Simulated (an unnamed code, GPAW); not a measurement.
# IrS (model structure) sheet: optical absorption, part 2 of 3

A sheet has no bulk dielectric constant, so the results for IrS (model structure) are given per area. The cell was made here by substitution or stacking, whether or not such a phase is known. The cell is first relaxed with the unnamed code.

GPAW 26.7.0; DFT, RPBE, plane-wave PAW (GPAW data sets), scalar-relativistic, RPA, optical limit.

So far: Starting point; Relaxation.

## (3) Ground state

First the ground state: is it a metal or has it a gap?

This step: DFT, RPBE, plane-wave PAW (GPAW data sets), scalar-relativistic, ground state (GPAW 26.7.0).

The cell differs from the one that the last finished run ended in (c 28.785 → 18.355 Å).

File gs.py:

```python
from ase import Atoms
from ase.dft.bandgap import bandgap
from gpaw import GPAW, PW, FermiDirac

atoms = Atoms(['Ir', 'Ir', 'S', 'S'],
              cell=[[3.900073611300, 0.000000000000, 0.000000000000],
                    [0.000000000000, 3.900073611300, 0.000000000000],
                    [0.000000000000, 0.000000000000, 18.355104950000]],
              scaled_positions=[[0.500000000000, 1.000000000000, 0.500000000000],
                                [0.000000000000, 0.500000000000, 0.500000000000],
                                [1.000000000000, 0.000000000000, 0.573922245800],
                                [0.500000000000, 0.500000000000, 0.426077754200]],
              pbc=[True, True, False])
atoms.calc = GPAW(mode=PW(450), xc='RPBE', kpts={'size': (6, 6, 1), 'gamma': True},
                  occupations=FermiDirac(0.05), maxiter=150, txt='gs.txt')
print('energy (eV)', atoms.get_potential_energy())
print('Fermi level (eV)', atoms.calc.get_fermi_level())
print('valence electrons', atoms.calc.get_number_of_electrons())
print('gap (eV)', bandgap(atoms.calc, output=None)[0])
print('direct gap (eV)', bandgap(atoms.calc, direct=True, output=None)[0])
atoms.calc.write('gs.gpw')
```

Run with:

```
OMP_NUM_THREADS=1 python gs.py
```

Numbers of over 12 decimals in the logs are rounded to 6 here.

Output:

```text
__  _  _
 | _ |_)|_||  |
 |__||  | ||/\| - 26.7.0

Versions:
  Python: 3.12.14
  ASE:    3.29.0
  Numpy:  2.5.5
  Scipy:  1.18.1
  Libxc:  7.0.0

Input parameters:
  mode=PW(ecut=450.000000),
  kpts=MonkhorstPack(size=(6, 6, 1), gamma=True),
  maxiter=150,
  occupations=Occupations(name='fermi-dirac', width=0.05, fixmagmom=False),
  xc=XC(name='RPBE')

Diagonalizing LCAO Hamiltonian
Converting LCAO to pw mode
   .---------.
  /|         |
 * |         |
 | |         |
 | |         |
 | |         |
 | |         |
 | |         |
 | |         |
 | |         |
 | |         |
 | |         |
 SIr         |
 | |  Ir     |
 | |   S     |
 | |         |
 | |         |
 | |         |
 | |         |
 | |         |
 | |         |
 | |         |
 | |         |
 | .---------.
 |/         /
 *---------*

Atoms  # Å, Bohr magnetons
|   | symbol |        x |        y |         z |    initial magnetic moments |
| 0 |     Ir | 1.950037 | 3.900074 |  9.177552 | ( 0.0000,  0.0000,  0.0000) |
| 1 |     Ir | 0.000000 | 1.950037 |  9.177552 | ( 0.0000,  0.0000,  0.0000) |
| 2 |      S | 3.900074 | 0.000000 | 10.534403 | ( 0.0000,  0.0000,  0.0000) |
| 3 |      S | 1.950037 | 1.950037 |  7.820702 | ( 0.0000,  0.0000,  0.0000) |

Unit cell  # Å
| periodic |        x |        y |         z |   lengths |    angles |
|      yes | 3.900074 | 0.000000 |  0.000000 |  3.900074 | 90.000000 |
|      yes | 0.000000 | 3.900074 |  0.000000 |  3.900074 | 90.000000 |
|       no | 0.000000 | 0.000000 | 18.355105 | 18.355105 | 90.000000 |

Number of symmetries: 8
Symmetry operations  # r_c * U_cc + t_c -> r_c
|   | kind |            matrix            |
| 0 |  E   |  1, 0, 0,  0, 1, 0,  0, 0, 1 |
| 1 |  σ   |  1, 0, 0,  0,-1, 0,  0, 0, 1 |
| 2 |  σ   |  0, 1, 0,  1, 0, 0,  0, 0, 1 |
| 3 |  C4  |  0, 1, 0, -1, 0, 0,  0, 0, 1 |
| 4 |  C4  |  0,-1, 0,  1, 0, 0,  0, 0, 1 |
| 5 |  σ   |  0,-1, 0, -1, 0, 0,  0, 0, 1 |
| 6 |  σ   | -1, 0, 0,  0, 1, 0,  0, 0, 1 |
| 7 |  C2  | -1, 0, 0,  0,-1, 0,  0, 0, 1 |

BZ-sampling:
  Number of BZ points: 36
  Number of IBZ points: 10

  Monkhorst-Pack size: [6, 6, 1]
  Monkhorst-Pack shift: [0.083333, 0.083333, 0.0]

K-points  # in reciprocal-cell coordinates
|   |                                coordinates |     weight |
| 0 | (  0.00000000,   0.00000000,   0.00000000) | 0.02777778 |
| 1 | (  0.16666667,   0.00000000,   0.00000000) | 0.11111111 |
| 2 | (  0.16666667,   0.16666667,   0.00000000) | 0.11111111 |
| 3 | (  0.33333333,   0.00000000,   0.00000000) | 0.11111111 |
| 4 | (  0.33333333,   0.16666667,   0.00000000) | 0.22222222 |
| 5 | (  0.33333333,   0.33333333,   0.00000000) | 0.11111111 |
| 6 | (  0.50000000,   0.00000000,   0.00000000) | 0.05555556 |
| 7 | (  0.50000000,   0.16666667,   0.00000000) | 0.11111111 |
| 8 | (  0.50000000,   0.33333333,   0.00000000) | 0.11111111 |
| 9 | (  0.50000000,   0.50000000,   0.00000000) | 0.02777778 |

Plane wave coefficients: 6108
Cutoff: 450.000000 eV

Spin-components: 1 (collinear spins)
Bands:           30
Projectors:      22
Spin-degeneracy: 2
Datatype:        complex128

Parallelization:
  kpt:    1
  domain: 1
  band:   1

Density:
  Valence electrons: 42.0
  Components: 1
  Grid points: [20 20 90]
  Charge: 0.0  # |e|

Potential:
  Grid points: [20 20 90]

species:
  Ir:
    name:    Iridium
    id:
    Z:       77.0
    valence: 15
    core:    62
    charge:  0.0  # [|e|]
    compensation charges:
      type: gauss
      rc: 0.40  # [Å]
      lmax: 2
    cutoffs:
      filter: 2.40  # [Å]
      core: 2.36  # [Å]
    projectors
    | kind |    occ | energy [eV] | rcut [Å] |
    |   6s |  2.000 |      -6.219 |    1.296 |
    |   5p |  6.000 |     -54.684 |    1.328 |
    |   6p |  0.000 |      -1.215 |    1.328 |
    |   5d |  7.000 |      -7.118 |    1.286 |
    |    s |        |      20.992 |    1.296 |
    |    d |        |      20.093 |    1.286 |

    Using partial waves for Ir as LCAO basis

  S:
    name:    Sulfur
    id:
    Z:       16.0
    valence: 6
    core:    10
    charge:  0.0  # [|e|]
    compensation charges:
      type: gauss
      rc: 0.24  # [Å]
      lmax: 2
    cutoffs:
      filter: 1.77  # [Å]
      core: 1.66  # [Å]
    projectors
    | kind |    occ | energy [eV] | rcut [Å] |
    |   3s |  2.000 |     -17.247 |    0.974 |
    |   3p |  4.000 |      -6.991 |    0.979 |
    |    s |        |       9.964 |    0.974 |
    |    p |        |      20.220 |    0.979 |
    |    d |        |       0.000 |    0.900 |

    Using partial waves for S as LCAO basis

Reference energy: -990720.545522  # eV

eigensolver:
  PPCG
  Converge bands: occupied
  niter=2

density mixing:
  MSR1-Mixer
  Pratt-step length: 0.05
  Maximum mixing coefficient: 0.75
  Old densities: 10
  SVD Regularization: 0.005
  Good broyden scale: 1.0
  Trust region scale: 1.0
  Backstep threshold: 4.0
  History deletion threshold: 6.0
  Fourier metric: weight=20.0, sigma=0.015

occupation numbers:
  Fermi-Dirac:
    width: 0.0500  # eV

poisson solver:
  ecut: 3600.000000  # eV

xc functional:
  name: RPBE with 2 nearest neighbor stencil

convergence criteria:
- Maximum [total energy] change in last 3 cyles: 0.0005 eV / valence electron
- Maximum integral of absolute [dens]ity change: 0.0001 electrons / valence electron
- Maximum integral of absolute [eigenst]ate change: 4e-08 eV^2 / valence electron
maximum number of iterations: 150

SCF iterations
|iter     |      energy | eigst |  dens |
|iter:   1||  -24.779451 | +0.44 |       |
|iter:   2||  -24.879428 | -1.01 | -1.36 |
|iter:   3||  -24.850200 | -1.87 | -1.42 |
|iter:   4||  -24.876405 | -2.50 | -1.68 |
|iter:   5||  -24.876910 | -2.86 | -2.14 |
|iter:   6||  -24.877324c| -3.54 | -2.59 |
|iter:   7||  -24.877402c| -4.28 | -3.04 |
|iter:   8||  -24.877411c| -4.83 | -3.63 |
|iter:   9||  -24.877412c| -5.47 | -4.44c|
|iter:  10||  -24.877412c| -6.02 | -5.05c|
|iter:  11||  -24.877412c| -6.60 | -5.50c|
|iter:  12||  -24.877412c| -7.15 | -6.17c|
|iter:  13||  -24.877412c| -7.50c| -6.44c|

Converged in 13 steps
Energy contributions relative to reference atoms: (reference = -990720.545522)

Energy contributions:
  Kinetic:          21.911740
  Coulomb:         -20.064497
  Zero:             -0.441223
  External:          0.000000
  Xc:              -26.276817
  Entropy:          -0.013231
  Spinorbit:         0.000000
  ----------------------------
  Free energy:     -24.884028
  Extrapolated:    -24.877412

dipole moment: (-26.514451, -26.514451, 0.000014)  # |e|*Ang

Fermi level: -0.495
Eigenvalues  # (at kpt = [0.000, 0.000, 0.000])
| band index |      eig [eV] | occ [0-2] |
|          0 |       -50.786 |     2.000 |
|        ... |               |           |
|         13 |        -5.888 |     2.000 |
|         14 |        -5.888 |     2.000 |
|         15 |        -3.121 |     2.000 |
|         16 |        -2.732 |     2.000 |
|         17 |        -1.691 |     2.000 |
|         18 |        -1.377 |     2.000 |
|         19 |        -1.377 |     2.000 |
|         20 |        -0.963 |     2.000 |
|         21 |         0.184 |     0.000 |
|         22 |         0.265 |     0.000 |
|         23 |         0.750 |     0.000 |
|         24 |         0.750 |     0.000 |
|         25 |         2.808 |     0.000 |
|         26 |         3.231 |     0.000 |
|         27 |         4.224 |     0.000 |
|         28 |         4.242 |     0.000 |
|         29 |         4.764 |     0.000 |

No gap
No difference between direct/indirect transitions
vacuum-level: 3.520  # V

--- standard output ---
energy (eV) -24.877412
Fermi level (eV) -0.495209
valence electrons 42.0
gap (eV) 0.0
direct gap (eV) 0.0
```

This step gave:

```
energy       : -24.88 eV
Fermi energy : -0.4952 eV
electrons    : 42
```

There are states at the Fermi level within the smearing, so the occupations stay smeared and the carriers get a Drude term.

## (4) Bands for the response

The response needs many more empty bands than the density does.

This step: DFT, RPBE, plane-wave PAW (GPAW data sets), scalar-relativistic, bands at fixed density (GPAW 26.7.0).

File nscf.py:

```python
from ase.dft.bandgap import bandgap
from gpaw import GPAW, FermiDirac

calc = GPAW('gs.gpw').fixed_density(kpts={'size': (20, 20, 1), 'gamma': True}, nbands=74, convergence={'bands': 68},
                                    occupations=FermiDirac(0.05), txt='nscf.txt')
print('gap (eV)', bandgap(calc, output=None)[0])
print('direct gap (eV)', bandgap(calc, direct=True, output=None)[0])
print('top band over the Fermi level (eV)', min(calc.get_eigenvalues(kpt=k)[67] for k in range(len(calc.get_ibz_k_points()))) - calc.get_fermi_level())
calc.write('full.gpw', mode='all')
```

Run with:

```
OMP_NUM_THREADS=1 python nscf.py
```

Output:

```text
Diagonalizing LCAO Hamiltonian
Converting LCAO to pw mode
convergence criteria:
- Maximum integral of absolute [eigenst]ate change: 4e-08 eV^2 / valence electron
maximum number of iterations: 150

SCF iterations
|iter     |      energy | eigst |  dens |
|iter:   1||             | +3.33 |       |
|iter:   2||             | +2.02 |       |
|iter:   3||             | +1.16 |       |
|iter:   4||             | +0.31 |       |
|iter:   5||             | -0.32 |       |
|iter:   6||             | -0.80 |       |
|iter:   7||             | -1.27 |       |
|iter:   8||             | -1.66 |       |
|iter:   9||             | -2.08 |       |
|iter:  10||             | -2.46 |       |
|iter:  11||             | -2.88 |       |
|iter:  12||             | -3.29 |       |
|iter:  13||             | -3.75 |       |
|iter:  14||             | -4.13 |       |
|iter:  15||             | -4.55 |       |
|iter:  16||             | -4.95 |       |
|iter:  17||             | -5.39 |       |
|iter:  18||             | -5.76 |       |
|iter:  19||             | -6.16 |       |
|iter:  20||             | -6.54 |       |
|iter:  21||             | -6.90 |       |
|iter:  22||             | -7.24 |       |
|iter:  23||             | -7.56c|       |
SCF steps: 23
  __  _  _
 | _ |_)|_||  |
 |__||  | ||/\| - 26.7.0

Versions:
  Python: 3.12.14
  ASE:    3.29.0
  Numpy:  2.5.5
  Scipy:  1.18.1
  Libxc:  7.0.0

Input parameters:
  mode=PW(ecut=450.000000),
  convergence={'bands': 68},
  gpts=array([20, 20, 90]),
  kpts=MonkhorstPack(size=(20, 20, 1), gamma=True),
  maxiter=150,
  nbands=74,
  occupations=Occupations(name='fermi-dirac', width=0.05, fixmagmom=False),
  parallel={},
  xc=XC(name='RPBE')

--- standard output ---
gap (eV) 0.0
direct gap (eV) 0.0
top band over the Fermi level (eV) 16.450066
```

## (5) Dielectric function, RPA

Transitions between filled and empty bands, summed over the zone, give the optical response, so mesh, band count and broadening shape it.

The induced potential is part of this response.

This step: DFT, RPBE, plane-wave PAW (GPAW data sets), scalar-relativistic, RPA, optical limit (GPAW 26.7.0).

File df.py:

```python
from gpaw.response.df import DielectricFunction

df = DielectricFunction('full.gpw', frequencies={'type': 'nonlinear', 'domega0': 0.03, 'omega2': 8},
                        ecut=50,
                        eta=0.1,
                        nbands=68,
                        truncation='2D',
                        rate=0.05,
                        txt='df.txt')
for direction in ['x', 'z']:
    df.get_polarizability(xc='RPA', direction=direction, filename=f'df_{direction}.csv')
```

Run with:

```
OMP_NUM_THREADS=1 python df.py
```

Output:

```text
Using integrator: PointIntegrator
NonLinearFrequencyDescriptor(from 0.000 to 69.002 eV, 504 points)
Nonperiodic BCs:  [False False  True]
Using integrator: PointIntegrator
NonLinearFrequencyDescriptor(from 0.000 to 69.002 eV, 504 points)
Nonperiodic BCs:  [False False  True]
Using integrator: PointIntegrator

Calculating chi0 body with:
    Ground state adapter containing:
    Number of spins: 1
    Number of kpoints: 400
    Number of irreducible kpoints: 66
    Number of completely occupied states: 20
    Number of partially occupied states: 24

    Linear response parametrization:
    q_c: [0.0, 0.0, 0.0]
    Number of frequency points: 504
    Planewave cutoff: 50.0
    Number of bands: 68
    Number of planewaves: 225
    Broadening (eta): 0.1

Integrating chi0 body.

Symmetries of q_c:
    Direct symmetries (Uq -> q): 8
    Indirect symmetries (TUq -> q): 8
In total 16 allowed symmetries.

66 groups of equivalent kpoints. 83.5% reduction.

Integral kind: spectral function

Calculating chi0 optical extensions with:
    Ground state adapter containing:
    Number of spins: 1
    Number of kpoints: 400
    Number of irreducible kpoints: 66
    Number of completely occupied states: 20
    Number of partially occupied states: 24

    Linear response parametrization:
    Number of frequency points: 504
    Planewave cutoff: 50.0
    Number of bands: 68
    Number of planewaves: 225
    Broadening (eta): 0.1
Integrating chi0 head and wings.

Symmetries of q_c:
    Direct symmetries (Uq -> q): 8
    Indirect symmetries (TUq -> q): 8
In total 16 allowed symmetries.

66 groups of equivalent kpoints. 83.5% reduction.

Integral kind: spectral function wings

Calculating drude chi0 with:
    Number of frequency points:504
    Plasma frequency decay rate: 0.05 eV

    Ground state adapter containing:
    Number of spins: 1
    Number of kpoints: 400
    Number of irreducible kpoints: 66
    Number of completely occupied states: 20
    Number of partially occupied states: 24

Symmetries of q_c:
    Direct symmetries (Uq -> q): 8
    Indirect symmetries (TUq -> q): 8
In total 16 allowed symmetries.

66 groups of equivalent kpoints. 83.5% reduction.

Integral kind: intraband
Plasma frequency:
[[2.58-0.j 0.  +0.j 0.  -0.j]
 [0.  +0.j 2.58-0.j 0.  +0.j]
 [0.  -0.j 0.  +0.j 0.  -0.j]]
```

This step gave:

```
strongest absorbance peak : 3.552 eV
peak absorbance           : 11.52 %
```

[end of part 2 of 3]

[Machine, clock and banner lines and Python warnings are left out of the logs.]

[Logs are printed without paths, hosts, clocks, repeated set-up lines and the standing remarks that a program may print on its own settings, such as how far it seeks lower states.]

[Hosts, paths, dates, database ids (printed as entryN), source tags and the programs' standing remarks are cut or masked in the printed files.]
